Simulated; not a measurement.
**Electron–phonon scattering in BaSi2 (P-3m1)**

Wanted: the electron–phonon coupling λ, α²F(ω) and the phonon-limited resistivity of BaSi2 (P-3m1), on meshes from cheap to dear.

Program: an electronic-structure code. Level of theory: DFT PBEsol, scalar-relativistic, plane waves, PAW. Results are calculated unless marked as measured.

## 1. Set-up

The structure is trigonal, space group P-3m1 (No. 164). Conventional cell: a = 4.047 Å, b = 4.047 Å, c = 5.330 Å, α = 90.00°, β = 90.00°, γ = 120.00°. Nearest to Ba lie 12 Si at 3.28 to 3.82 Å. Si has 3 Si at 2.45 Å and 6 Ba at 3.28 to 3.82 Å nearest. Farther neighbours are not listed.

## 2. Relaxing cell and atoms

The structure is brought to rest under this functional.

input.yaml reads:

```yaml
crystal:
  lattice:
    - [4.047, 0.0, 0.0]
    - [-2.0235, 3.5048048091, 0.0]
    - [0.0, 0.0, 5.33]
  atoms:
    - { symbol: Ba, position: [0.0, 0.0, 0.0] }
    - { symbol: Si, position: [0.3333333333, 0.6666666667, 0.432] }
    - { symbol: Si, position: [0.6666666667, 0.3333333333, 0.568] }
kpoints:
  mp_grid: { grid: [9, 9, 6] }
hamiltonian:
  xc: pbesol
scf:
  occupations: { method: gaussian, width: 0.1 }
output:
  forces: true
  stress: true
  eigenvalues: true
relax:
  adjacent_minimum: "off"
  f_tol: 0.005
  max_steps: 80
  cell: { stress_tol: 0.05 }
```

On the command line:

```sh
$ dft run input.yaml --threads 8 --pin off --max-ram 16384MiB --backend cpu --events-out ev --progress --plain --runs-dir out
```

Numbers of over 12 decimals in the logs are rounded to 6 here.

What it wrote:

```text
Engine: dft, x86_64-unknown-linux-gnu
Pseudopotentials: kind: paw
Pseudopotential: Ba, paw, valence charge 10, recommended cutoff 420 eV (normal), Ba.paw
Pseudopotential: Si, paw, valence charge 4, recommended cutoff 420 eV (normal), Si.paw
Functional definition: PBEsol
  exchange = pbesol_x
  correlation = pbesol_c
Crystal: 3 atoms, lattice volume = 75.600 Å³
Basis set: ecut = 420 eV, 1457 PW (Γ), exchange–correlation on 60×60×72 points (8 copies of the dense FFT grid, shifted against one another)
Bands: 13, of which v1, the nominal top of the filled ones, is band 9 counted from 1 (8 counted from 0)
Symmetry: 12 space group operations
Space group: P-3m1 (ITA 164), of the structure as read, at distance tolerance 4.2e-5 Å
k-points: 62 of 486
Non-local potential: Ba, projectors of the file, l = 0: 3, l = 1: 2, l = 2: 2, l = 3: 2
Non-local potential: Si, projectors of the file, l = 0: 2, l = 1: 2, l = 2: 2
PAW form: soft (Blöchl's): semilocal exchange-correlation on the pseudo side does not see the compensation charge
PAW frozen core: Ba, regenerated for the run's functional, and the local potential with it (the file was generated under x = pbe(κ = 0.804, μ = 0.219515), c = pbe(β = 0.066725))
PAW frozen core: Si, regenerated for the run's functional, and the local potential with it (the file was generated under x = pbe(κ = 0.804, μ = 0.219515), c = pbe(β = 0.066725))
PAW one-centre angular grid: Ba, 194 points (default); XC on 64 Gauss nodes
PAW one-centre angular grid: Si, 110 points (default); XC on 64 Gauss nodes
Initial density: superposition of atomic densities (neutral atoms: chi_scale 0, normalization atom), corrected by the library's trained network
Initial wavefunctions: pseudopotential atomic-orbital guess
Functional: x = pbesol(κ = 0.804, μ = 0.123457), c = pbesol(β = 0.046)
SCF iter   1: F=—  HF=-7106.892480 eV  |F-HF|=—  |Δ(HF+E_count)|=         —  Δρ=3.86e-3  dr2=3.28e-2  ethr=1.77e-3  ⟨swp⟩=6.6  Hψ=5739  notcnv=0
preconditioner: auto → Kerker (q_TF=auto, 2.148 Å⁻¹)  [metal: Δε(μ)=0.066 eV  Ē_g=9.830 eV  σ=0.100 eV  W_gap=0.35  n_scr=20 (ndim 8)  ℏωp=17.1 eV  f_vac=0.000  D(μ)=1.00/eV (n_scr^D=2)]
SCF iter   2: F=—  HF=-7106.886522 eV  |F-HF|=—  |Δ(HF+E_count)|=   5.96e-3  Δρ=2.39e-3  dr2=1.33e-2  ethr=1.82e-4  ⟨swp⟩=1.0  Hψ=1303  notcnv=0
SCF iter   3: F=—  HF=-7106.883116 eV  |F-HF|=—  |Δ(HF+E_count)|=   3.41e-3  Δρ=3.03e-4  dr2=6.91e-5  ethr=7.41e-5  ⟨swp⟩=2.0  Hψ=1028  notcnv=0
SCF iter   4: F=—  HF=-7106.883097 eV  |F-HF|=—  |Δ(HF+E_count)|=   1.90e-5  Δρ=1.15e-4  dr2=1.69e-5  ethr=3.84e-7  ⟨swp⟩=2.6  Hψ=1223  notcnv=0
SCF iter   5: F=—  HF=-7106.883096 eV  |F-HF|=—  |Δ(HF+E_count)|=   5.34e-7  Δρ=1.94e-5  dr2=5.96e-7  ethr=9.40e-8  ⟨swp⟩=2.1  Hψ=962  notcnv=0
SCF iter   6: F=-7106.883096 eV  HF=-7106.883096 eV  |F-HF|=2.49e-10  |Δ(HF+E_count)|=   1.66e-8  Δρ=5.10e-6  dr2=3.07e-8  ethr=5.56e-10  ⟨swp⟩=6.4  Hψ=4709  notcnv=0
SCF 1 converged in 6 iterations: F = -7106.883096 eV  dr2 = 3.07e-8
  greatest PAW one-centre occupation: 0.955 electrons in one spin orbital (limit 2), on the Ba atom at site 0 (counted from 0), in its partial waves of l = 0
relax step   1: F+E_penalty+E_count = -7106.88309626 eV  Δ(F+E_penalty+E_count) = +0.000e0 eV  max|allowed force component| = 1.044e-1 eV/Å  Δτ_max = 0.0000 Å  P = -1.279 GPa  Ω = 75.600 Å³  (6 SCF iters, dr2 threshold 1.00e-7 eV, accepted)
Crystal: 3 atoms, lattice volume = 74.009 Å³
Basis set: ecut = 420 eV, 1421 PW (Γ), exchange–correlation on 60×60×72 points (8 copies of the dense FFT grid, shifted against one another)
Initial density: handed on by an earlier stage of this run
Initial wavefunctions: those handed on with the density
iter 1 solved again at ethr=5.58e-6 eV; its pass at ethr=3.10e-3 eV (dr2=1.00e-3 eV) is discarded
SCF iter   1: F=—  HF=-7106.892954 eV  |F-HF|=—  |Δ(HF+E_count)|=         —  Δρ=6.98e-4  dr2=1.01e-3  ethr=5.58e-6  ⟨swp⟩=2.0  Hψ=6105  notcnv=0
preconditioner: auto → none  [metal: Δε(μ)=0.007 eV  Ē_g=9.879 eV  σ=0.100 eV  W_gap=0.04  n_scr=8 (ndim 8)  ℏωp=17.3 eV  f_vac=0.000  D(μ)=1.11/eV (n_scr^D=2)]
SCF iter   2: F=—  HF=-7106.892729 eV  |F-HF|=—  |Δ(HF+E_count)|=   2.24e-4  Δρ=3.64e-4  dr2=2.24e-4  ethr=5.58e-6  ⟨swp⟩=2.0  Hψ=1098  notcnv=0
SCF iter   3: F=—  HF=-7106.892651 eV  |F-HF|=—  |Δ(HF+E_count)|=   7.86e-5  Δρ=1.82e-4  dr2=1.88e-5  ethr=1.25e-6  ⟨swp⟩=2.2  Hψ=1085  notcnv=0
SCF iter   4: F=-7106.892647 eV  HF=-7106.892647 eV  |F-HF|=8.38e-9  |Δ(HF+E_count)|=   3.52e-6  Δρ=2.44e-5  dr2=2.68e-7  ethr=1.67e-9  ⟨swp⟩=5.2  Hψ=4930  notcnv=0
SCF 2 converged in 4 iterations: F = -7106.892647 eV  dr2 = 2.68e-7
relax step   2: F+E_penalty+E_count = -7106.89264736 eV  Δ(F+E_penalty+E_count) = -9.551e-3 eV  max|allowed force component| = 1.261e-1 eV/Å  Δτ_max = 0.0038 Å  P = -0.231 GPa  Ω = 74.009 Å³  energy of the carried Pulay correction = +1.354e-4 eV  (4 SCF iters, dr2 threshold 3.00e-7 eV, accepted)
Crystal: 3 atoms, lattice volume = 73.527 Å³
iter 1 solved again at ethr=6.16e-6 eV; its pass at ethr=3.10e-3 eV (dr2=1.11e-3 eV) is discarded
SCF iter   1: F=—  HF=-7106.897109 eV  |F-HF|=—  |Δ(HF+E_count)|=         —  Δρ=1.15e-3  dr2=1.14e-3  ethr=6.16e-6  ⟨swp⟩=1.6  Hψ=6248  notcnv=0
preconditioner: auto → none  [metal: Δε(μ)=0.009 eV  Ē_g=9.916 eV  σ=0.100 eV  W_gap=0.05  n_scr=8 (ndim 8)  ℏωp=17.3 eV  f_vac=0.000  D(μ)=1.34/eV (n_scr^D=8)]
SCF iter   2: F=—  HF=-7106.896909 eV  |F-HF|=—  |Δ(HF+E_count)|=   2.01e-4  Δρ=5.06e-4  dr2=1.57e-4  ethr=6.16e-6  ⟨swp⟩=1.9  Hψ=1054  notcnv=0
SCF iter   3: F=—  HF=-7106.896896 eV  |F-HF|=—  |Δ(HF+E_count)|=   1.27e-5  Δρ=1.18e-4  dr2=1.53e-5  ethr=8.70e-7  ⟨swp⟩=1.7  Hψ=1020  notcnv=0
SCF iter   4: F=—  HF=-7106.896895 eV  |F-HF|=—  |Δ(HF+E_count)|=   1.31e-6  Δρ=3.80e-5  dr2=4.20e-6  ethr=8.52e-8  ⟨swp⟩=2.3  Hψ=1247  notcnv=0
SCF iter   5: F=-7106.896894 eV  HF=-7106.896894 eV  |F-HF|=5.28e-9  |Δ(HF+E_count)|=   1.13e-6  Δρ=7.82e-6  dr2=2.47e-8  ethr=1.67e-9  ⟨swp⟩=5.0  Hψ=4870  notcnv=0
SCF 3 converged in 5 iterations: F = -7106.896894 eV  dr2 = 2.47e-8
relax step   3: F+E_penalty+E_count = -7106.89689373 eV  Δ(F+E_penalty+E_count) = -4.246e-3 eV  max|allowed force component| = 1.628e-2 eV/Å  Δτ_max = 0.0307 Å  P = -0.099 GPa  Ω = 73.527 Å³  energy of the carried Pulay correction = +1.770e-4 eV  (5 SCF iters, dr2 threshold 3.00e-7 eV, accepted)
[...]
relax step   4: F+E_penalty+E_count = -7106.89711102 eV  Δ(F+E_penalty+E_count) = -2.173e-4 eV  max|allowed force component| = 8.719e-4 eV/Å  Δτ_max = 0.0029 Å  P = +0.015 GPa  Ω = 73.408 Å³  energy of the carried Pulay correction = +1.873e-4 eV  (4 SCF iters, dr2 threshold 8.96e-8 eV, accepted)
Basis set: ecut = 420 eV, 1421 PW (Γ), exchange–correlation on 54×54×72 points (8 copies of the dense FFT grid, shifted against one another)
Initial wavefunctions: pseudopotential atomic-orbital guess (no wavefunctions were taken with the density)
iter 1 solved again at ethr=1.12e-7 eV; its pass at ethr=3.10e-3 eV (dr2=2.02e-5 eV) is discarded
SCF iter   1: F=—  HF=-7106.896961 eV  |F-HF|=—  |Δ(HF+E_count)|=         —  Δρ=1.67e-5  dr2=6.05e-8  ethr=1.12e-7  ⟨swp⟩=3.0  Hψ=8001  notcnv=0
preconditioner: auto → none  [metal: Δε(μ)=0.009 eV  Ē_g=9.921 eV  σ=0.100 eV  W_gap=0.05  n_scr=8 (ndim 8)  ℏωp=17.3 eV  f_vac=0.000  D(μ)=1.36/eV (n_scr^D=8)]
SCF iter   2: F=—  HF=-7106.896956 eV  |F-HF|=—  |Δ(HF+E_count)|=   4.90e-6  Δρ=8.14e-6  dr2=1.20e-8  ethr=3.36e-10  ⟨swp⟩=2.0  Hψ=1361  notcnv=0
SCF iter   3: F=—  HF=-7106.896956 eV  |F-HF|=—  |Δ(HF+E_count)|=   3.03e-8  Δρ=1.43e-6  dr2=4.15e-9  ethr=6.66e-11  ⟨swp⟩=2.7  Hψ=1302  notcnv=0
SCF iter   4: F=—  HF=-7106.896956 eV  |F-HF|=—  |Δ(HF+E_count)|=  7.13e-10  Δρ=4.16e-7  dr2=5.76e-11  ethr=2.31e-11  ⟨swp⟩=2.1  Hψ=1073  notcnv=0
SCF iter   5: F=-7106.896956 eV  HF=-7106.896956 eV  |F-HF|=4.55e-12  |Δ(HF+E_count)|=  8.46e-11  Δρ=7.60e-8  dr2=1.55e-12  ethr=1.00e-12  ⟨swp⟩=5.9  Hψ=3690  notcnv=0
SCF 5 converged in 5 iterations: F = -7106.896956 eV  dr2 = 1.55e-12
relax step   5: F+E_penalty+E_count = -7106.89695596 eV  Δ(F+E_penalty+E_count) = +1.551e-4 eV  max|allowed force component| = 8.437e-4 eV/Å  Δτ_max = 0.0000 Å  P = +0.012 GPa  Ω = 73.408 Å³  stress off target by 2.06e-2 GPa  SCF on the basis re-selected at this cell (its energy is not comparable with the rows above)  (5 SCF iters)
basis re-selected at this cell: Δ(F+E_penalty+E_count) = +1.551e-4 eV, ΔP = -0.004 GPa vs the last step (what re-selecting the basis moved, of the pressure what is left beyond the Pulay correction that the steps carried, after the strain that the cell walked since its last selection, with what the two solves' SCF thresholds leave and, on support functions, any second-order correction that the steps lacked; it is no measure of the basis error at this ecutwfc). The dense FFT grid was sized anew with the basis: this SCF ran on 27×27×36 points, the steps before it on 30×30×36, so part of this shift can come from that change (see relax.cell in the input reference). [rest of the remark cut]
SCF converged after 5 iterations
Free energy (F): -7106.896956 eV
Harris-Foulkes:  -7106.896956 eV  (|F-HF|=4.55e-12)
Internal energy: -7106.890145 eV  (E = F + TS)
E sigma→0 (E₀):  -7106.893551 eV
Entropy (-TS):   -0.006811 eV (-2.270 meV/atom)
Fermi energy:    9.080754 eV
--- Per-component energies (eV) ---
  E_band       = -14.377994
  E_kinetic    = 250.510899
  E_local      = -277.972817  (includes V_loc(G=0)·N_el)
  E_nonlocal   = 110.188935
  E_hartree    = 87.712208
  E_xc         = -277.380495
  E_vxc        = -230.879387  (∫ρ·V_xc dr)
  E_paw        = -6138.126057  (= ΣΔE_a)
  E_vpaw       = -41.650050  (= ΣTr[D̂ρ^β])
  E_aug_tail   = 0.000011  (compensation charges beyond the density's cutoff)
  E_ewald      = -862.037384
  E_core_change = 0.214554  (= ΣΔE_core)
  E_smearing   = -0.006811  (= −TS)
  E_closure    = 0.000000  (closes the sum)
  Σ components = -7106.896956   (vs F -7106.896956, Δ=0.00e0)
--- Forces (eV/Å), atoms counted from 1 ---
  atom   1  Ba     0.00000000     0.00000000     0.00000000
  atom   2  Si     0.00000000     0.00000000     0.00084371
  atom   3  Si     0.00000000     0.00000000    -0.00084371
  max |Σ_I F_I| component: 1.39e-17 eV/Å
--- Stress (GPa, compression-positive) ---
        0.020583       0.000000       0.000000
        0.000000       0.020583      -0.000000
        0.000000      -0.000000      -0.006168
  P = ⅓ Tr σ = 0.0117 GPa (0.117 kbar)
--- Band table (eV; the first three rows and the last of 62) ---
  k-point 0: bands = [... 5 lower, 6.2973, 7.1667, 7.1667, 7.9715, 9.3059, 11.0032, 11.0032, 12.5911]
  k-point 1: bands = [... 5 lower, 5.6837, 7.2161, 7.2161, 8.5397, 9.3792, 10.6003, 10.6003, 12.1907]
  k-point 2: bands = [... 5 lower, 4.7987, 7.3251, 7.3251, 9.2809, 9.7508, 10.0734, 10.0734, 11.5891]
  k-point 61: bands = [... 5 lower, 0.8244, 4.9866, 7.7320, 7.7320, 11.0460, 12.4030, 12.4030, 13.2337]
--- Relaxed structure (4 steps of the walk, 4 accepted, 1 SCFs on fresh bases) ---
  F+E_penalty+E_count = -7106.89695596 eV   max|allowed force component| = 8.437e-4 eV/Å   (the final SCF, on the basis selected at the relaxed cell)
  cell:  # Å, volume = 73.4083 Å³
    - [4.032225, 0, -1.3239385460592638e-17]
    - [-2.016113, 3.492010, 6.6196927302963196e-18]
    - [-1.7436601063779604e-17, 0, 5.213445]
  atoms:
    - { symbol: Ba, position: [0, 0, 0] }
    - { symbol: Si, position: [0.333333, 0.666667, 0.439026] }
    - { symbol: Si, position: [0.666667, 0.333333, 0.560974] }
```

Elapsed: 3.3 s, on 8 threads of Intel Xeon Platinum 8488C (Sapphire Rapids), shared host; peak memory 0.54 GiB; 19 s of CPU time.

The steps of the relaxation:

```tsv
step	energy less that of the first step (eV)	largest force component (eV/Å)	pressure (GPa)	volume (Å³)
1	0.0000	0.1044	-1.28	75.60
2	-0.0096	0.1261	-0.23	74.01
3	-0.0138	0.0163	-0.10	73.53
4	-0.0140	0.0009	0.02	73.41
5*	-0.0139	0.0008	0.01	73.41
```

Relaxation steps marked * repeat the geometry before them on a plane-wave basis chosen anew for their cell, so energy and pressure can jump there.

The run keeps the 12 symmetry operations that it works with, so distortions that break them were not tested.

```tsv
conventional cell, symmetrised	before	after	change
a (Å)	4.047	4.032	-0.4 %
b (Å)	4.047	4.032	-0.4 %
c (Å)	5.330	5.213	-2.2 %
volume (Å³/atom)	25.20	24.47	-2.9 %
```

The atoms that moved most (Å, as changes of fractional coordinates times the final cell):

```tsv
atom	dx	dy	dz	length
Si2	0.000	0.000	0.037	0.037
Si3	0.000	0.000	-0.037	0.037
```

Final coordinates:

```xyz
3
Lattice="4.0322 0.0000 0.0000 -2.0161 3.4920 0.0000 0.0000 0.0000 5.2134" Properties=species:S:1:pos:R:3 pbc="T T T"
Ba    0.0000    0.0000    0.0000
Si    0.0000    2.3280    2.2888
Si    2.0161    1.1640    2.9246
```

This step gave:

```yaml
pressure: 0.01167 GPa
volume_per_atom: 24.47 Å³
metallic_on_mesh: yes
gap_on_the_k_mesh: 0 eV
```

The largest force is now 8.4e-4 eV/Å and the largest stress component 0.021 GPa.

## 3. Tight relaxation

Phonons are second derivatives about the minimum, so the remaining forces must be small: the thresholds are tightened.

input.yaml reads:

```yaml
crystal:
  lattice:
    - [4.0322254076, 0.0, 0.0]
    - [-2.0161127038, 3.4920096368, 0.0]
    - [0.0, 0.0, 5.213444939]
  atoms:
    - { symbol: Ba, position: [0.0, 0.0, 0.0] }
    - { symbol: Si, position: [0.3333333333, 0.6666666667, 0.4390264239] }
    - { symbol: Si, position: [0.6666666667, 0.3333333333, 0.5609735761] }
kpoints:
  mp_grid: { grid: [9, 9, 5] }
hamiltonian:
  xc: pbesol
scf:
  occupations: { method: methfessel_paxton, width: 0.2 }
output:
  forces: true
  stress: true
  eigenvalues: true
  write_density: true
  write_potential: true
  elf: true
  volumetric_format: npy
relax:
  adjacent_minimum: "off"
  f_tol: 0.001
  max_steps: 60
  cell: { stress_tol: 0.01 }
```

What it wrote:

```text
[the first part of the log is left out]
  E_paw        = -6138.120679  (= ΣΔE_a)
  E_vpaw       = -41.644452  (= ΣTr[D̂ρ^β])
  E_aug_tail   = 0.000011  (compensation charges beyond the density's cutoff)
  E_ewald      = -861.492245
  E_core_change = 0.214554  (= ΣΔE_core)
  E_smearing   = -0.001189  (= −TS)
  E_closure    = 0.000000  (closes the sum)
  Σ components = -7106.894369   (vs F -7106.894369, Δ=0.00e0)
--- Forces (eV/Å), atoms counted from 1 ---
  atom   1  Ba    -0.00000000    -0.00000000     0.00000000
  atom   2  Si    -0.00000000     0.00000000    -0.00012702
  atom   3  Si     0.00000000    -0.00000000     0.00012702
  max |Σ_I F_I| component: 1.39e-17 eV/Å
--- Stress (GPa, compression-positive) ---
       -0.001994      -0.000000       0.000000
       -0.000000      -0.001994      -0.000000
       -0.000000      -0.000000       0.001769
  P = ⅓ Tr σ = -0.0007 GPa (-0.007 kbar)
--- Band table (eV; the first three rows and the last of 50) ---
[...]
--- Relaxed structure (4 steps of the walk, 4 accepted, 1 SCFs on fresh bases) ---
[...]
cell:  # Å, volume = 73.5368 Å³
    - [4.029921, 0.0, 1.202100165579393e-18]
    - [-2.014961, 3.490014, -6.010500827897003e-19]
    - [1.5542491777787886e-18, 0, 5.228548]
  atoms:
    - { symbol: Ba, position: [0, 0, 0] }
    - { symbol: Si, position: [0.333333, 0.666667, 0.437245] }
    - { symbol: Si, position: [0.666667, 0.333333, 0.562755] }
```

The job ended after 3.2 s (8 threads; peak memory 0.52 GiB).

Step by step:

```tsv
step	energy less that of the first step (eV)	largest force component (eV/Å)	pressure (GPa)	volume (Å³)
1	0.0000	0.0359	0.02	73.41
2	-0.0003	0.0191	0.09	73.37
3	-0.0004	0.0015	0.00	73.54
4	-0.0004	0.0001	0.00	73.54
5	-0.0004	0.0001	0.00	73.54
```

The log counts 1 steps on a newly chosen plane-wave basis, not all of them marked here; energy and pressure can jump at such steps.

```tsv
conventional cell, symmetrised	before	after	change
a (Å)	4.032	4.030	-0.1 %
b (Å)	4.032	4.030	-0.1 %
c (Å)	5.213	5.229	+0.3 %
volume (Å³/atom)	24.47	24.51	+0.2 %
```

The relaxed structure:

```cif
data_structure
_symmetry_space_group_name_H-M 'P 1'
_symmetry_Int_Tables_number 1
_cell_length_a 4.0299
_cell_length_b 4.0299
_cell_length_c 5.2285
_cell_angle_alpha 90.000
_cell_angle_beta 90.000
_cell_angle_gamma 120.000
_cell_volume 73.54
loop_
_atom_site_label
_atom_site_type_symbol
_atom_site_fract_x
_atom_site_fract_y
_atom_site_fract_z
_atom_site_occupancy
Ba1 Ba 0.00000 0.00000 0.00000 1
Si2 Si 0.33333 0.66667 0.43725 1
Si3 Si 0.66667 0.33333 0.56275 1
```

This step gave:

* pressure: -7.39e-4 GPa
* volume per atom: 24.51 Å³

ELF in the ac plane at fractional y = 0.333, with atoms of Si within 0.2 Å of it. It is the smooth field of the valence electrons, not physical close to the nuclei.

Ten even steps from '_' (0.06) to '@' (0.91), each cell a mean:
```
--**##**==::____::--::..__..
::==++==::..__::++**++--..__
__......____::++%%@@%%**--..
__________..++##@@@@@@%%++::
::______..==##@@@@@@@@@@%%++
==::....--++%%%%%%##%%%%%%**
++==----++####**======++####
**++====**####++--++--==####
##**++++**##%%**::::::==##%%
##**++++**##%%##==::--**%%##
**++++++****####******######
++++++++++++++************++
--------------====++====----
..............::::----::....
__......________......______
..::----..__________________
--++****==..______________..
==**####++::______..______..
```
Columns run along a (4.0 Å), rows up along c (5.2 Å). Atoms in or near the plane, at fractional coordinates: Si at (0.67, 0.56).

Electrostatic potential energy in the ac plane at fractional y = 0.333, with atoms of Si within 0.2 Å of it. With pseudopotentials it is smooth inside the atoms' cores, unlike the true potential.

Values in eV, 18 rows by 14 columns, each cell a mean:
```
  4   1  -1   0   3   6   9  10  11  11  11  10   9   7
  6   4   2   3   5   7   9  10  11  11  11  11  10   8
  8   7   6   6   8   9  10  10  11  11  11  11  10   9
  9   9   8   8   9  10  10   9   8   8   8   9  10  10
 10  10  10  10  10  10   8   4  -1  -5  -3   2   7   9
 10  11  11  11  10   9   4  -4 -22 -29 -24 -11   3   8
  9  10  10  10  10   7  -1 -21 -43 -46 -44 -32  -5   5
  9   9   9   9   9   7  -4 -27 -46 -46 -46 -38  -9   4
  8   8   7   8   8   7  -2 -21 -43 -45 -44 -32  -5   5
  8   7   6   7   8   7   3  -8 -27 -35 -30 -16   1   6
  9   7   7   7   8   9   7   4  -2  -6  -3   2   7   9
  9   8   8   8   9  10  10   8   6   5   6   8   9  10
 10   9   9   9  10  10  11  11  10  10  10  11  11  11
 10   9   8   9   9  10  11  11  11  11  11  11  11  11
  8   7   7   7   8   9  10  11  11  11  11  11  10  10
  7   5   4   5   6   8   9  10  11  11  11  11  10   8
  4   2   0   1   4   6   9  10  11  11  11  10   9   7
  4   0  -2  -1   3   6   8  10  11  11  11  10   9   7
```
Columns run along a (4.0 Å; values clipped at the 3rd and 97th percentile), rows up along c (5.2 Å). Atoms in or near the plane, at fractional coordinates: Si at (0.67, 0.56).

Valence density in the ac plane at fractional y = 0.333, with atoms of Si within 0.2 Å of it. It is the smooth field of the valence electrons, not physical close to the nuclei.

Ten even steps from '_' (0.04 e/Å³) to '@' (0.42 e/Å³), each cell a mean:
```
==##%%%%++::..__________..::
--==**++--::................
::::::::::..::::------::::..
............::==++**++==--::
..........::==**@@@@@@##++--
::......::--**%%@@%%@@@@##==
--::::::--++%%%%++--==##%%**
==------==**%%%%--__::**@@##
++======++**%%%%==::--##@@##
++======++**##%%##++**%%%%**
============++**********++++
----------------========----
::::::::::::....::::::....::
..::::::::....__________....
::::----::..______________..
::==++==--..______________..
==**%%##++::______________..
++%%@@@@++--..____________::
```
Columns run along a (4.0 Å), rows up along c (5.2 Å). Atoms in or near the plane, at fractional coordinates: Si at (0.67, 0.56).

The largest force is now 1.3e-4 eV/Å and the largest stress component 0.0020 GPa, small enough for phonons.

(Continued in part 2 of 4.)

[Logs are printed without paths, hosts, clocks, repeated set-up lines and the standing remarks that a program may print on its own settings, such as how far it seeks lower states.]

[Hosts, paths, dates, database ids (printed as entryN), source tags and the programs' standing remarks are cut or masked in the printed files.]
